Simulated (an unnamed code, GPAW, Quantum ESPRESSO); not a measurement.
# Angle-resolved view of monolayer PbBiIO2, part 3 of 9

How far below the vacuum do the levels of monolayer PbBiIO2 lie, and where along the normal do they sit? Spin–orbit coupling is left out of the bands unless a step names it.

unnamed code, Quantum ESPRESSO 7.5 and GPAW 26.7.0; DFT, LDA, plane-wave PAW, default files, scalar-relativistic (the session's first sound run).

So far, gap on the k-mesh (eV): step 2 (the crystal that the slab is cut from) 1.67.

**4. Layer-resolved bands, DOS and potential (continued)**

The DOS has structure finer than the step of the table below, so its rows give means over 1 eV, whole bins alone (the curve runs from -24.1 to 6.00 eV). Peaks (eV: height): total -22.2: 40.0, -15.6: 27.1, -2.7: 7.41, -1.3: 7.81; O 2p -4.7: 2.92, -2.7: 5.15, -2.0: 3.03, -1.3: 3.60; I 5p -2.6: 0.688, -1.3: 2.39, -0.8: 4.70; I 5s -11.2: 2.51; Bi 6s -9.7: 1.73, -0.4: 0.325.

DOS against E, zero at the valence-band maximum; means over each step; 7 of 11 lines; values in states/eV/cell:

| E (eV) | total | O 2p | I 5p | I 5s | Bi 6s | Pb 6s | Bi 6p |
| --- | --- | --- | --- | --- | --- | --- | --- |
| -23 | 0.0187 | 2.6e-5 | 0 | 0 | 0 | 4.0e-6 | 1.1e-5 |
| -22 | 9.98 | 0.0166 | 0.00206 | 8.2e-4 | 3.8e-4 | 9.5e-4 | 0.00260 |
| -21 | 0 | 0 | 0 | 0 | 0 | 0 | 0 |
| -20 | 0 | 0 | 0 | 0 | 0 | 0 | 0 |
| -19 | 0 | 0 | 0 | 0 | 3.1e-6 | 2.6e-6 | 0 |
| -18 | 1.56 | 0.00518 | 0.00283 | 0.00116 | 0.0902 | 0.0587 | 0.0871 |
| -17 | 2.44 | 0.00585 | 5.0e-4 | 2.5e-5 | 0.0134 | 0.0175 | 0.100 |
| -16 | 5.63 | 0.0436 | 3.5e-4 | 3.8e-4 | 0.00362 | 0.00249 | 0.00421 |
| -15 | 4.34 | 0.0273 | 6.6e-4 | 4.6e-4 | 0.0146 | 0.0115 | 0.0380 |
| -14 | 0.0332 | 2.2e-4 | 0 | 0 | 9.2e-6 | 4.2e-6 | 1.2e-4 |
| -13 | 0 | 0 | 0 | 0 | 0 | 0 | 0 |
| -12 | 0.547 | 0.00749 | 0.00452 | 0.426 | 0.0590 | 0.00215 | 0.0342 |
| -11 | 1.48 | 0.0150 | 0.00833 | 1.31 | 0.0739 | 0.00157 | 0.0560 |
| -10 | 1.35 | 0.202 | 0.0283 | 0.0599 | 0.971 | 0.0193 | 0.00628 |
| -9 | 0.619 | 0.0772 | 0.0126 | 0.0902 | 0.364 | 0.0467 | 0.00450 |
| -8 | 0.598 | 0.204 | 0.00177 | 0.00194 | 0.00228 | 0.365 | 4.3e-5 |
| -7 | 1.10 | 0.278 | 0.00387 | 0.00186 | 0.0313 | 0.699 | 1.7e-4 |
| -6 | 0.296 | 0.0378 | 0.00256 | 0.00198 | 0.0283 | 0.183 | 1.1e-4 |
| -5 | 1.52 | 0.918 | 0.0900 | 0.0219 | 0.00780 | 0.00472 | 0.313 |
| -4 | 2.57 | 1.53 | 0.241 | 0.0180 | 0.00418 | 0.00959 | 0.532 |
| -3 | 3.25 | 2.15 | 0.278 | 0.00613 | 0.0476 | 0.0239 | 0.373 |
| -2 | 2.88 | 1.96 | 0.454 | 0.00382 | 0.0166 | 0.0560 | 0.155 |
| -1 | 5.93 | 2.06 | 2.85 | 0.00405 | 0.132 | 0.281 | 0.164 |
| 0 | 1.85 | 0.346 | 1.31 | 0.00225 | 0.0795 | 0.0319 | 0.0338 |
| 1 | 0.00436 | 5.5e-5 | 5.5e-5 | 1.3e-4 | 3.4e-6 | 4.1e-5 | 0.00317 |
| 2 | 0.297 | 0.0169 | 0.0167 | 0.00370 | 0.00103 | 0.00599 | 0.116 |
| 3 | 2.31 | 0.240 | 0.142 | 0.00528 | 0.00460 | 0.0588 | 0.741 |
| 4 | 4.11 | 0.574 | 0.227 | 0.0286 | 0.0349 | 0.0505 | 1.45 |
| 5 | 3.73 | 0.545 | 0.237 | 0.00884 | 0.0113 | 0.0282 | 1.25 |

Simulated valence spectra by photon energy, shown to 13 eV, since a deeper line would dwarf them at some energies; the 100 % can be that line's tail at the edge; this run's widths, added to any smearing of the DOS itself: Gaussian 0.3 eV, Lorentzian 0.1 eV plus 0.08 an eV of depth. The intensity by binding energy, zero at the valence-band maximum; values in % of the maximum within 13 eV:

```
binding energy (eV)  21.2 eV  100 eV  900 eV  1486.7 eV  8047.8 eV
               -1.0     1.48    2.41    2.27       2.49       2.47
               -0.5     3.06    3.56    3.88       4.11       4.07
                0.0     22.8    11.3    25.3       25.7       24.4
                0.5     95.1    66.3    96.0       96.0       96.0
                1.0     69.6    64.4    65.7       65.6       68.8
                1.5     52.0    80.8    38.6       37.4       41.2
                2.0     39.7    77.3    24.4       22.7       24.8
                2.5     45.3    94.9    23.9       22.1       27.1
                3.0     31.6    64.3    18.0       17.2       22.1
                3.5     23.4    46.3    14.6       14.3       18.2
                4.0     29.2    57.0    17.8       17.5       23.1
                4.5     28.8    56.6    17.3       17.4       24.2
                5.0     13.3    27.7    9.67       10.0       13.8
                5.5     4.02    9.97    5.72       6.26       8.41
                6.0     2.81    8.65    7.44       8.08       12.5
                6.5     3.38    11.4    11.0       11.7       20.1
                7.0     4.26    14.5    12.9       13.8       24.8
                7.5     4.12    14.1    12.2       13.3       23.6
                8.0     3.25    11.6    10.7       11.9       20.0
                8.5     2.31    9.40    10.9       12.3       19.5
                9.0     2.74    11.0    15.8       17.5       29.1
                9.5     3.58    14.1    21.5       23.6       40.7
               10.0     2.80    14.9    23.2       25.6       42.9
               10.5        -    15.1    25.4       27.7       43.0
               11.0        -    19.7    37.0       39.5       59.2
               11.5        -    20.8    39.3       42.2       61.1
               12.0        -    16.5    28.6       32.2       41.2
               12.5        -    15.0    23.5       28.0       29.8
```

Maxima picked by a test of local sharpness, so broad peaks and shoulders can be missing; peaks within 0.45 eV of a curve's cut are left out. Valence peaks, by row:

| photon energy (eV) | binding energy (eV) | height (% of the maximum within 13 eV) | main shell | its share (%) |
| --- | --- | --- | --- | --- |
| 21.2 | 7.222 | 4.473 | O 2p | 73.59 |
| 21.2 | 4.472 | 28.88 | O 2p | 62.05 |
| 21.2 | 4.022 | 29.22 | O 2p | 61.71 |
| 21.2 | 2.622 | 47.65 | O 2p | 68.82 |
| 21.2 | 2.072 | 39.94 | O 2p | 64.21 |
| 21.2 | 1.222 | 66.01 | I 5p | 51.49 |
| 21.2 | 0.6224 | 100 | I 5p | 75.58 |
| 100 | 22.17 | 233.3 | Bi 5d | 98.36 |
| 100 | 17.22 | 74.2 | O 2s | 47.79 |
| 100 | 15.52 | 142.2 | Pb 5d | 86.55 |
| 100 | 11.32 | 21.48 | I 5s | 57.79 |
| 100 | 7.222 | 15.16 | O 2p | 63.06 |
| 100 | 4.472 | 56.65 | O 2p | 91.35 |
| 100 | 4.072 | 57.16 | O 2p | 91.23 |
| 100 | 2.622 | 100 | O 2p | 94.68 |
| 100 | 1.322 | 90.04 | O 2p | 92.02 |
| 100 | 0.6224 | 71.48 | O 2p | 83.46 |
| 900 | 22.17 | 237.9 | Bi 5d | 97.98 |
| 900 | 15.52 | 222.1 | Pb 5d | 91.52 |
| 900 | 11.32 | 40.98 | I 5s | 69.3 |
| 900 | 7.172 | 13.21 | Pb 6s | 41.75 |
| 900 | 3.972 | 17.81 | I 5p | 29.84 |
| 900 | 2.622 | 24.81 | I 5p | 35.75 |
| 900 | 0.6224 | 100 | I 5p | 87 |
| 1487 | 22.17 | 310.7 | Bi 5d | 98.32 |
| 1487 | 15.52 | 291.8 | Pb 5d | 94.27 |
| 1487 | 11.32 | 43.77 | I 5s | 65.09 |
| 1487 | 7.172 | 14.23 | Pb 6s | 46.69 |
| 1487 | 3.972 | 17.53 | I 5p | 30.54 |
| 1487 | 2.622 | 22.98 | I 5p | 38.87 |
| 1487 | 0.6224 | 100 | I 5p | 87.63 |
| 8048 | 22.17 | 252.6 | Bi 5d | 98.38 |
| 8048 | 15.52 | 246.3 | Pb 5d | 95.3 |
| 8048 | 11.27 | 64.8 | I 5s | 73.77 |
| 8048 | 9.822 | 43.55 | Bi 6s | 58.33 |
| 8048 | 7.172 | 25.64 | Pb 6s | 70.56 |
| 8048 | 4.522 | 24.27 | Bi 6p | 44.04 |
| 8048 | 2.622 | 28.81 | Bi 6p | 30.94 |
| 8048 | 2.022 | 24.86 | I 5p | 44.22 |
| 8048 | 0.6224 | 100 | I 5p | 76.99 |

From the valence-band maximum. The planar mean, electrostatic potential by z:

```
z (Å)  planar mean, electrostatic potential (eV)
    0                                       5.50
    1                                       4.48
    2                                       4.47
    3                                       4.47
    4                                       4.47
    5                                       4.45
    6                                       4.12
    7                                     -0.842
    8                                      -4.81
    9                                      -5.94
   10                                      -9.37
   11                                      -2.06
   12                                      0.462
   13                                       5.49
   14                                       6.64
   15                                       6.69
   16                                       6.70
   17                                       6.70
   18                                       6.70
   19                                       6.22
```

The intensity has structure finer than the step of the table below, so its rows give means over 2 eV, whole bins alone (the curve runs from -24.1 to 1.40 eV). Peaks (eV: height): O K -2.5: 99.9; O K, E along x -1.8: 103; O K, E along y -1.8: 103; O K, E along z -2.6: 111, -0.7: 101.

Shapes are the site's partial DOS without matrix elements, which overweights lines from ligand s bands. Intensity against emission energy less the core level's binding energy, zero at the valence-band maximum; means over each step; values in % of the unpolarised maximum:

| emission energy less the core level's binding energy (eV) | O K | O K, E along x | O K, E along y | O K, E along z |
| --- | --- | --- | --- | --- |
| -22 | 0.288 | 0.313 | 0.313 | 0.238 |
| -20 | 0.220 | 0.241 | 0.241 | 0.179 |
| -18 | 0.416 | 0.467 | 0.467 | 0.315 |
| -16 | 1.09 | 1.29 | 1.29 | 0.711 |
| -14 | 0.800 | 0.850 | 0.850 | 0.701 |
| -12 | 1.28 | 1.33 | 1.33 | 1.18 |
| -10 | 5.13 | 5.70 | 5.70 | 3.98 |
| -8 | 8.56 | 10.3 | 10.3 | 5.13 |
| -6 | 12.6 | 13.4 | 13.4 | 11.1 |
| -4 | 60.0 | 58.1 | 58.1 | 63.7 |
| -2 | 91.3 | 94.3 | 94.3 | 85.3 |
| 0 | 30.2 | 22.3 | 22.3 | 46.0 |

Recipe: projected DOS times atomic cross section and asymmetry factor (linear light, 0° from the polarisation), occupied states only, Fermi edge at 300 K, a Lorentzian width of 0.1 eV growing by 0.08 eV per eV of binding energy, and a resolution of 0.3 eV. Each atom is damped by exp[−depth/(λ cos θ)], θ = 45° from the normal, λ from the universal curve. Curves are cut 10 eV under the photon energy, above any shell that the free atom's threshold puts out of reach, or at the lower edge of the window: 10.1 eV at 21.2 eV, 24.1 eV at 100 eV, 24.1 eV at 900 eV, 24.1 eV at 1486.7 eV and 24.1 eV at 8047.8 eV. Matrix elements of the solid and inelastic losses aren't modelled, nor non-dipole terms, which matter above 3 keV.

Share of each shell in the spectrum's area (%), by photon energy:

```csv
shell,21.2 eV,100 eV,900 eV,1486.7 eV,8047.8 eV
I 5s,0.0,1.8,3.9,3.2,5.9
I 5p,41.7,0.8,7.6,6.2,6.1
Bi 6s,1.4,0.2,1.6,1.5,4.3
Bi 6p,7.3,0.2,0.8,0.9,2.3
Bi 5d,0.0,44.3,42.4,45.5,41.0
O 2s,0.0,8.9,8.3,4.7,1.9
O 2p,46.0,22.5,1.4,0.4,0.0
Pb 6s,0.9,0.1,1.1,1.1,3.3
Pb 6p,2.7,0.1,0.4,0.4,1.2
Pb 5d,0.0,20.9,32.5,36.0,34.1
```

Cross sections used, in Mb an electron:

```
shell  21.2 eV  100 eV  900 eV  1486.7 eV  8047.8 eV
 I 5s        -   0.046  0.0023     9.6e-4     3.8e-5
 I 5p      1.9   0.024  0.0018     7.5e-4     1.8e-5
Bi 6s     0.44   0.016  0.0012     5.5e-4     3.0e-5
Bi 6p      1.4   0.019  7.5e-4     3.6e-4     1.7e-5
Bi 5d        -    0.42  0.0086     0.0041     7.5e-5
 O 2s        -    0.26  0.0034     9.4e-4     7.3e-6
 O 2p      2.7    0.29  3.7e-4     6.3e-5     9.4e-8
Pb 6s     0.31   0.014  0.0010     4.9e-4     2.6e-5
Pb 6p     0.99   0.014  5.7e-4     2.8e-4     1.3e-5
Pb 5d        -    0.35  0.0078     0.0037     6.5e-5
```

Regions along c: top from 11.0 to 15.7 Å, middle from 9.0 to 10.5 Å, bottom from 3.8 to 8.5 Å.

States with weight above 0.08 nearest the zero at M of the zone, within the window kept, -7.2 to 5.7 eV (levels that the program groups as degenerate share a row):

| E (eV) | weight, total | weight, top | weight, middle | weight, bottom |
| --- | --- | --- | --- | --- |
| -4.14 | 2.00 | 0.32 | 0.77 | 0.52 |
| -3.27 | 1.00 | 0.16 | 0.22 | 0.14 |
| -1.89 | 2.00 | 1.21 | 0.28 | 0.27 |
| -1.84 | 1.00 | 0.11 | 0.20 | 0.49 |
| -1.43 | 1.00 | 0.00 | 0.29 | 0.12 |
| -1.17 | 1.00 | 0.00 | 0.27 | 0.14 |
| -0.39 | 1.00 | 0.53 | 0.10 | 0.11 |
| 2.97 | 2.00 | 0.32 | 0.49 | 0.92 |
| 4.16 | 1.00 | 0.41 | 0.26 | 0.06 |
| 5.15 | 2.00 | 0.29 | 0.52 | 0.89 |

States with weight above 0.08 nearest the zero at Γ of the zone, within the window kept, -7.2 to 5.7 eV (levels that the program groups as degenerate share a row):

```csv
E (eV),"weight, total","weight, top","weight, middle","weight, bottom"
-4.68,2.00,0.03,0.70,0.38
-2.02,2.00,0.01,0.57,0.34
-1.86,1.00,0.00,0.45,0.34
-1.24,1.00,0.39,0.28,0.10
-0.58,1.00,0.24,0.23,0.31
-0.51,2.00,1.52,0.12,0.04
1.64,1.00,0.30,0.27,0.15
2.10,1.00,0.07,0.10,0.64
4.64,1.00,0.01,0.04,0.35
4.71,2.00,0.38,0.78,0.51
```

States with weight above 0.08 nearest the zero at X of the zone, within the window kept, -7.2 to 5.7 eV (levels that the program groups as degenerate share a row):

```csv
E (eV),"weight, total","weight, top","weight, middle","weight, bottom"
-3.92,1.00,0.18,0.27,0.21
-3.75,1.00,0.11,0.40,0.22
-3.63,1.00,0.01,0.39,0.12
-3.18,1.00,0.00,0.26,0.25
-2.65,1.00,0.28,0.28,0.29
-1.12,1.00,0.06,0.19,0.44
-0.56,1.00,0.44,0.20,0.08
-0.55,1.00,0.46,0.19,0.13
0.00,1.00,0.85,0.03,0.00
3.02,1.00,0.01,0.08,0.79
```

The largest force component on a free atom is 0.102 eV/Å. The relaxation held a dispersion term that this run leaves out, so the two needn't agree; the term doesn't enter the levels.

Measured cost: 12 s on 4 threads of Intel Xeon Platinum 8375C at 2.90GHz (Ice Lake), shared host (unnamed code, SCF, states at listed k-points, fields at the nuclei and DOS, LDA, BiPbIO2, 5 atoms, k-mesh 6×6×1, cutoff 420 eV).

(Part 3 of 9 ends here.)

[Logs are printed without paths, hosts, clocks, repeated set-up lines and the standing remarks that a program may print on its own settings, such as how far it seeks lower states.]

[Hosts, paths, dates, database ids (printed as entryN), source tags and the programs' standing remarks are cut or masked in the printed files.]

[Maps of the electrostatic potential energy from the unnamed code leave out the sawtooth potential of an applied field or a dipole correction, so their vacuum need not be flat; work functions include it.]
